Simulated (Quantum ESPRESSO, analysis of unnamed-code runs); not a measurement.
**Vibrations at H_P in AlP (F-43m) from displaced atoms (Quantum ESPRESSO)**

Aim: the highest vibrational modes at H_P in AlP (F-43m), charge +1, from forces under small displacements. Model: a cell of 54 host atoms with 1 P taken out and 1 H put in.

Calculated with Quantum ESPRESSO 7.5; Quantum ESPRESSO plane-wave DFT, PBE, JTH 2.0 PBE potentials; relaxation and finite-displacement force constants of a defect supercell.

## 1. The structure

The cell holds 54 atoms: 27 Al, 26 P and 1 H. Cell: a = 11.682 Å, b = 11.682 Å, c = 11.682 Å, α = 60.0°, β = 60.0°, γ = 60.0°. It derives from AlP. Nearest the centre at fractional (0.417, 0.417, 0.417): H28 at 0.01 Å, Al33 at 2.36 Å, Al29 at 2.37 Å, Al27 at 2.38 Å, Al45 at 2.38 Å, P34 at 3.86 Å, P16 at 3.87 Å, P26 at 3.89 Å. The cell carries charge +1.

The host's cell was relaxed beforehand at this level; the supercell's shortest repeat is 11.7 Å, and it is sampled at the zone centre.

## 2. Relaxation

Harmonic modes want a structure without forces; the start is slightly displaced and has no symmetry.

Input file pw.in:

```
&CONTROL
  calculation = 'relax'
  prefix = 'pwscf'
  outdir = './tmp'
  pseudo_dir = './pseudo'
  tprnfor = .true.
  disk_io = 'low'
  nstep = 90
  forc_conv_thr = 0.00047
  etot_conv_thr = 0.0001
/
&SYSTEM
  ibrav = 0
  nat = 54
  ntyp = 3
  ecutwfc = 40
  ecutrho = 240
  nbnd = 114
  occupations = 'smearing'
  smearing = 'fd'
  degauss = 0.00073499
  nspin = 2
  starting_magnetization(1) = 0.1667
  starting_magnetization(2) = 0.1
  starting_magnetization(3) = 0.5
  tot_magnetization = 1
  tot_charge = 1
  nosym = .true.
/
&ELECTRONS
  conv_thr = 5d-08
  electron_maxstep = 100
  mixing_beta = 0.3
/
&IONS
  ion_dynamics = 'bfgs'
/
ATOMIC_SPECIES
Al    26.9815 Al.GGA_PBE-JTH.UPF
P     30.9738 P.GGA_PBE-JTH.UPF
H      1.0080 H.GGA_PBE-JTH.UPF
CELL_PARAMETERS angstrom
   0.0000000000    8.2606386929    8.2606386929
   8.2606386929    0.0000000000    8.2606386929
   8.2606386929    8.2606386929    0.0000000000
ATOMIC_POSITIONS crystal
Al     0.0000212249   -0.0005190155    0.0005212492
P      0.0828287790    0.0820372160    0.0830122782
Al     0.0007153186   -0.0016090870    0.3350516315
P      0.0846654373    0.0826492791    0.4162240376
Al    -0.0009670567    0.0009139400    0.6659441421
P      0.0810661356    0.0847695740    0.7498263189
Al    -0.0011167872    0.3311058239   -0.0012248073
P      0.0826423235    0.4178502492    0.0817228629
Al    -0.0025970526    0.3313603524    0.3355909492
P      0.0838812640    0.4163244870    0.4160306661
Al     0.0000670621    0.3314894370    0.6657320810
P      0.0842977272    0.4142359189    0.7509620286
Al     0.0003026199    0.6653043216    0.0013032908
P      0.0835929512    0.7498561997    0.0832743007
Al     0.0024150852    0.6667189877    0.3310565066
P      0.0856266318    0.7479234293    0.4159338698
Al     0.0030906932    0.6649601153    0.6672084103
P      0.0850134347    0.7493670748    0.7484552082
Al     0.3340643680   -0.0008518195    0.0005090213
P      0.4167534754    0.0820196299    0.0858586518
Al     0.3328438030    0.0007206294    0.3329815711
P      0.4170404546    0.0826032848    0.4152409596
Al     0.3323554401   -0.0014254218    0.6697241001
P      0.4161665171    0.0802155669    0.7516748228
Al     0.3348067950    0.3341424100   -0.0016501192
P      0.4154090219    0.4172550365    0.0839968108
Al     0.3345551213    0.3313343205    0.3348780313
H      0.4171528570    0.4159611765    0.4168207218
Al     0.3324905071    0.3341552384    0.6654865250
P      0.4187211060    0.4157981317    0.7500630624
Al     0.3336535160    0.6657293352    0.0008934905
P      0.4162361822    0.7514898136    0.0837540131
Al     0.3332873646    0.6636471265    0.3340088177
P      0.4174210797    0.7476114622    0.4153593723
Al     0.3344673080    0.6640224156    0.6696088114
P      0.4178672647    0.7496946354    0.7491723828
Al     0.6672776412    0.0006645859   -0.0009849111
P      0.7485175800    0.0846719727    0.0829387632
Al     0.6659131544    0.0012253386    0.3321720700
P      0.7518365127    0.0818468164    0.4165952717
Al     0.6659412887    0.0005100014    0.6663188315
P      0.7511159960    0.0828761964    0.7468295488
Al     0.6677825723    0.3290467955    0.0004214002
P      0.7492525598    0.4188286302    0.0825454860
Al     0.6662865774    0.3359816772    0.3309227759
P      0.7483826054    0.4177866731    0.4181645701
Al     0.6669238817    0.3350709763    0.6646387308
P      0.7497261759    0.4154999912    0.7501808705
Al     0.6672163372    0.6683996332   -0.0028698152
P      0.7510289765    0.7489952188    0.0840583161
Al     0.6664918804    0.6658241628    0.3329149113
P      0.7493797565    0.7500756336    0.4166054855
Al     0.6686875028    0.6676493347    0.6631807272
P      0.7499586585    0.7506538722    0.7481272756
K_POINTS gamma
```

The run is started by

```
$ OMP_NUM_THREADS=1 mpirun -n 4 pw.x -in pw.in > pw.out
```

Output:

```text
[shortened: banners, details of potentials and solvers, and blank lines are left out]
     file Al.GGA_PBE-JTH.UPF: wavefunction(s)  3S 0S 3P 0P renormalized
     file P.GGA_PBE-JTH.UPF: wavefunction(s)  0S 0P renormalized
     file H.GGA_PBE-JTH.UPF: wavefunction(s)  1S 0S 0P renormalized
     gamma-point specific algorithms are used
     bravais-lattice index     =            0
     lattice parameter (alat)  =      22.0764  a.u.
     unit-cell volume          =    7607.9470 (a.u.)^3
     number of atoms/cell      =           54
     number of atomic types    =            3
     number of electrons       =       211.00 (up: 106.00, down: 105.00)
     number of Kohn-Sham states=          114
     kinetic-energy cutoff     =      40.0000  Ry
     charge density cutoff     =     240.0000  Ry
     scf convergence threshold =      5.0E-08
     mixing beta               =       0.3000
     number of iterations used =            8  plain     mixing
     energy convergence thresh.=      1.0E-04
     force convergence thresh. =      4.7E-04
     Exchange-correlation= SLA PW PBX PBC
                           (   1   4   3   4   0   0   0)
     nstep                     =           90
     crystal axes: (cart. coord. in units of alat)
               a(1) = (   0.000000   0.707107   0.707107 )
               a(2) = (   0.707107   0.000000   0.707107 )
               a(3) = (   0.707107   0.707107   0.000000 )
     PseudoPot. # 1 for Al read from file:
     Al.GGA_PBE-JTH.UPF
     Pseudo is Projector augmented-wave + core cor, Zval =  3.0
     Shape of augmentation charge: SINC**2
     PseudoPot. # 2 for P  read from file:
     P.GGA_PBE-JTH.UPF
     Pseudo is Projector augmented-wave + core cor, Zval =  5.0
     Shape of augmentation charge: SINC**2
     PseudoPot. # 3 for H  read from file:
     H.GGA_PBE-JTH.UPF
     Pseudo is Projector augmented-wave + core cor, Zval =  1.0
     Shape of augmentation charge: SINC**2
     atomic species   valence    mass     pseudopotential
     Al                3.00    26.98150     Al( 1.00)
     P                 5.00    30.97380     P ( 1.00)
     H                 1.00     1.00800     H ( 1.00)
     Starting magnetic structure
     atomic species   magnetization
     Al              0.167
     P               0.100
     H               0.500
     No symmetry found
     site n.     atom                  positions (alat units)
         1        Al     tau(   1) = (   0.0000016   0.0003836  -0.0003520  )
         2        P      tau(   2) = (   0.1167076   0.1172673   0.1165779  )
         3        Al     tau(   3) = (   0.2357795   0.2374231  -0.0006320  )
         4        P      tau(   4) = (   0.3527567   0.3541823   0.1183094  )
[...]
number of k points=     1  Fermi-Dirac smearing, width (Ry)=  0.0007
                       cart. coord. in units 2pi/alat
        k(    1) = (   0.0000000   0.0000000   0.0000000), wk =   1.0000000
     Dense  grid:   238845 G-vectors     FFT dimensions: ( 120, 120, 120)
     Smooth grid:   130126 G-vectors     FFT dimensions: (  90,  90,  90)
     Check: negative core charge=   -0.000002
     Generating pointlists ...
     new r_m :   0.0823 (alat units)  1.8171 (a.u.) for type    1
     new r_m :   0.0823 (alat units)  1.8171 (a.u.) for type    2
     new r_m :   0.0834 (alat units)  1.8417 (a.u.) for type    3
     starting charge     211.9340, renormalised to     211.0000
     Checking if some PAW data can be deallocated...
     Self-consistent Calculation
     iteration #  1     ecut=    40.00 Ry     beta= 0.30
     total energy              =   -2517.39253754 Ry
     estimated scf accuracy    <       3.39979415 Ry
     total magnetization       =     1.00 Bohr mag/cell
     absolute magnetization    =     1.43 Bohr mag/cell
     iteration #  2     ecut=    40.00 Ry     beta= 0.30
     total energy              =   -2515.61390407 Ry
     estimated scf accuracy    <       0.92189638 Ry
     total magnetization       =     1.00 Bohr mag/cell
[...]
c_bands:  1 eigenvalues not converged
     c_bands:  1 eigenvalues not converged
[...]
[... 469 further cycles ...]
[...]
iteration #  7     ecut=    40.00 Ry     beta= 0.30
     total energy              =   -2513.65244086 Ry
     estimated scf accuracy    <          7.9E-10 Ry
     total magnetization       =     1.00 Bohr mag/cell
     absolute magnetization    =     1.15 Bohr mag/cell
     iteration #  8     ecut=    40.00 Ry     beta= 0.30
     Magnetic moment per site  (integrated on atomic sphere of radius R)
     atom   1 (R=0.058)  charge=  0.2208  magn=  0.0000
     atom   2 (R=0.082)  charge=  2.8483  magn= -0.0001
     atom   3 (R=0.058)  charge=  0.2199  magn=  0.0023
     atom   4 (R=0.082)  charge=  2.8482  magn= -0.0004
[...]
End of self-consistent calculation
 ------ SPIN UP ------------
          k = 0.0000 0.0000 0.0000 ( 16324 PWs)   bands (ev):
    -6.6168  -5.6344  -5.6335  -5.6281  -5.5865  -5.5857  -5.5657  -5.5482
    -5.4103  -5.2364  -5.2333  -5.2080  -5.2064  -5.1928  -4.9376  -4.6174
    -4.6049  -4.6021  -4.5313  -4.5266  -4.5255  -4.5238  -4.5201  -4.4898
    -4.4888  -4.4867  -0.7254  -0.1584  -0.1557  -0.1423  -0.1387  -0.1379
[...]
------ SPIN DOWN ----------
          k = 0.0000 0.0000 0.0000 ( 16324 PWs)   bands (ev):
    -6.6077  -5.6204  -5.6186  -5.6157  -5.5818  -5.5810  -5.5547  -5.5473
    -5.4030  -5.2245  -5.2225  -5.2037  -5.2016  -5.1828  -4.9303  -4.6174
    -4.5869  -4.5819  -4.5267  -4.5248  -4.5233  -4.5186  -4.5167  -4.4864
    -4.4832  -4.4807  -0.5797  -0.1535  -0.1515  -0.1381  -0.1327  -0.1319
[...]
the spin up/dw Fermi energies are     6.5145    5.6324 ev
!    total energy              =   -2513.65244086 Ry
     total all-electron energy =     -2513.652441 Ry
     estimated scf accuracy    <          1.2E-10 Ry
     smearing contrib. (-TS)   =      -0.00000000 Ry
     internal energy E=F+TS    =   -2513.65244086 Ry
     The total energy is F=E-TS. E is the sum of the following terms:
     one-electron contribution =      91.11046616 Ry
     hartree contribution      =      55.52626610 Ry
     xc contribution           =    -167.77609065 Ry
     ewald contribution        =    -447.91177023 Ry
     one-center paw contrib.   =   -2044.60131224 Ry
     total magnetization       =     1.00 Bohr mag/cell
     absolute magnetization    =     1.15 Bohr mag/cell
     convergence has been achieved in   8 iterations
     Forces acting on atoms (cartesian axes, Ry/au):
     atom    1 type  1   force =     0.00012144   -0.00010543    0.00015087
     atom    2 type  2   force =     0.00053362    0.00030839    0.00016096
     atom    3 type  1   force =     0.00013971    0.00007101   -0.00004575
     atom    4 type  2   force =     0.00011682    0.00036406   -0.00017440
[...]
Total force =     0.002363     Total SCF correction =     0.000015
     Energy error            =      1.4E-05 Ry
     Gradient error          =      5.3E-04 Ry/Bohr
     number of scf cycles    =  40
     number of bfgs steps    =  39
     energy             old  =   -2513.6524268758 Ry
     energy             new  =   -2513.6524408600 Ry
     CASE: energy            _new < energy            _old
     new trust radius        =       0.0028365837 bohr
     new conv_thr            =       0.0000000005 Ry
ATOMIC_POSITIONS (crystal)
Al               0.0008874182        0.0001128856       -0.0016938675
P                0.0831521738        0.0823640009        0.0837011650
Al               0.0010742274        0.0000885222        0.3325476816
P                0.0837181109        0.0830765556        0.4163961892
[...]
Check: negative core charge=   -0.000002
     Generating pointlists ...
     Self-consistent Calculation
     iteration #  1     ecut=    40.00 Ry     beta= 0.30
     total energy              =   -2513.65244910 Ry
     estimated scf accuracy    <       0.00000293 Ry
     total magnetization       =     1.00 Bohr mag/cell
     absolute magnetization    =     1.15 Bohr mag/cell
     iteration #  2     ecut=    40.00 Ry     beta= 0.30
     total energy              =   -2513.65244931 Ry
     estimated scf accuracy    <       0.00000071 Ry
     total magnetization       =     1.00 Bohr mag/cell
[...]
iteration #  6     ecut=    40.00 Ry     beta= 0.30
     total energy              =   -2513.65244940 Ry
     estimated scf accuracy    <          6.5E-10 Ry
     total magnetization       =     1.00 Bohr mag/cell
     absolute magnetization    =     1.15 Bohr mag/cell
     iteration #  7     ecut=    40.00 Ry     beta= 0.30
     Magnetic moment per site  (integrated on atomic sphere of radius R)
     atom   1 (R=0.058)  charge=  0.2208  magn=  0.0000
     atom   2 (R=0.082)  charge=  2.8483  magn= -0.0001
     atom   3 (R=0.058)  charge=  0.2199  magn=  0.0023
     atom   4 (R=0.082)  charge=  2.8483  magn= -0.0004
[...]
End of self-consistent calculation
 ------ SPIN UP ------------
          k = 0.0000 0.0000 0.0000 ( 16324 PWs)   bands (ev):
    -6.6170  -5.6346  -5.6337  -5.6285  -5.5865  -5.5860  -5.5655  -5.5491
    -5.4102  -5.2365  -5.2332  -5.2080  -5.2068  -5.1931  -4.9381  -4.6178
    -4.6047  -4.6019  -4.5318  -4.5274  -4.5262  -4.5243  -4.5200  -4.4899
    -4.4882  -4.4868  -0.7236  -0.1583  -0.1559  -0.1427  -0.1391  -0.1378
[...]
------ SPIN DOWN ----------
          k = 0.0000 0.0000 0.0000 ( 16324 PWs)   bands (ev):
    -6.6079  -5.6205  -5.6189  -5.6161  -5.5818  -5.5813  -5.5546  -5.5481
    -5.4029  -5.2247  -5.2223  -5.2036  -5.2020  -5.1831  -4.9308  -4.6178
    -4.5867  -4.5818  -4.5272  -4.5253  -4.5238  -4.5194  -4.5167  -4.4866
    -4.4825  -4.4807  -0.5782  -0.1534  -0.1516  -0.1378  -0.1333  -0.1322
[...]
the spin up/dw Fermi energies are     6.5150    5.6329 ev
!    total energy              =   -2513.65244940 Ry
     total all-electron energy =     -2513.652449 Ry
     estimated scf accuracy    <          1.2E-10 Ry
     smearing contrib. (-TS)   =      -0.00000000 Ry
     internal energy E=F+TS    =   -2513.65244940 Ry
     The total energy is F=E-TS. E is the sum of the following terms:
     one-electron contribution =      91.09682461 Ry
     hartree contribution      =      55.53259140 Ry
     xc contribution           =    -167.77667010 Ry
     ewald contribution        =    -447.90372416 Ry
     one-center paw contrib.   =   -2044.60147115 Ry
     total magnetization       =     1.00 Bohr mag/cell
     absolute magnetization    =     1.15 Bohr mag/cell
     convergence has been achieved in   7 iterations
     Forces acting on atoms (cartesian axes, Ry/au):
     atom    1 type  1   force =     0.00006309    0.00003878    0.00011583
     atom    2 type  2   force =     0.00046426    0.00013506    0.00020948
     atom    3 type  1   force =     0.00012207    0.00010388    0.00002725
     atom    4 type  2   force =     0.00000270    0.00031904   -0.00003843
[...]
Total force =     0.001970     Total SCF correction =     0.000014
     Energy error            =      8.5E-06 Ry
     Gradient error          =      4.6E-04 Ry/Bohr
     bfgs converged in  41 scf cycles and  40 bfgs steps
     (criteria: energy <  1.0E-04 Ry, force <  4.7E-04 Ry/Bohr)
     End of BFGS Geometry Optimization
     Final energy             =   -2513.6524493956 Ry
Begin final coordinates
ATOMIC_POSITIONS (crystal)
Al               0.0008874182        0.0001128856       -0.0016938675
P                0.0831521738        0.0823640009        0.0837011650
Al               0.0010742274        0.0000885222        0.3325476816
P                0.0837181109        0.0830765556        0.4163961892
[...]
End final coordinates
   JOB DONE.
```

It took 42 min on 4 MPI ranks of Arm Neoverse V1, shared host; peak memory 1.1 GiB; 2.8 h of CPU time.

(Continued in part 2 of 2.)

[Logs are printed without paths, hosts, clocks, repeated set-up lines and the standing remarks that a program may print on its own settings, such as how far it seeks lower states.]

[Hosts, paths, dates, database ids (printed as entryN), source tags and the programs' standing remarks are cut or masked in the printed files.]
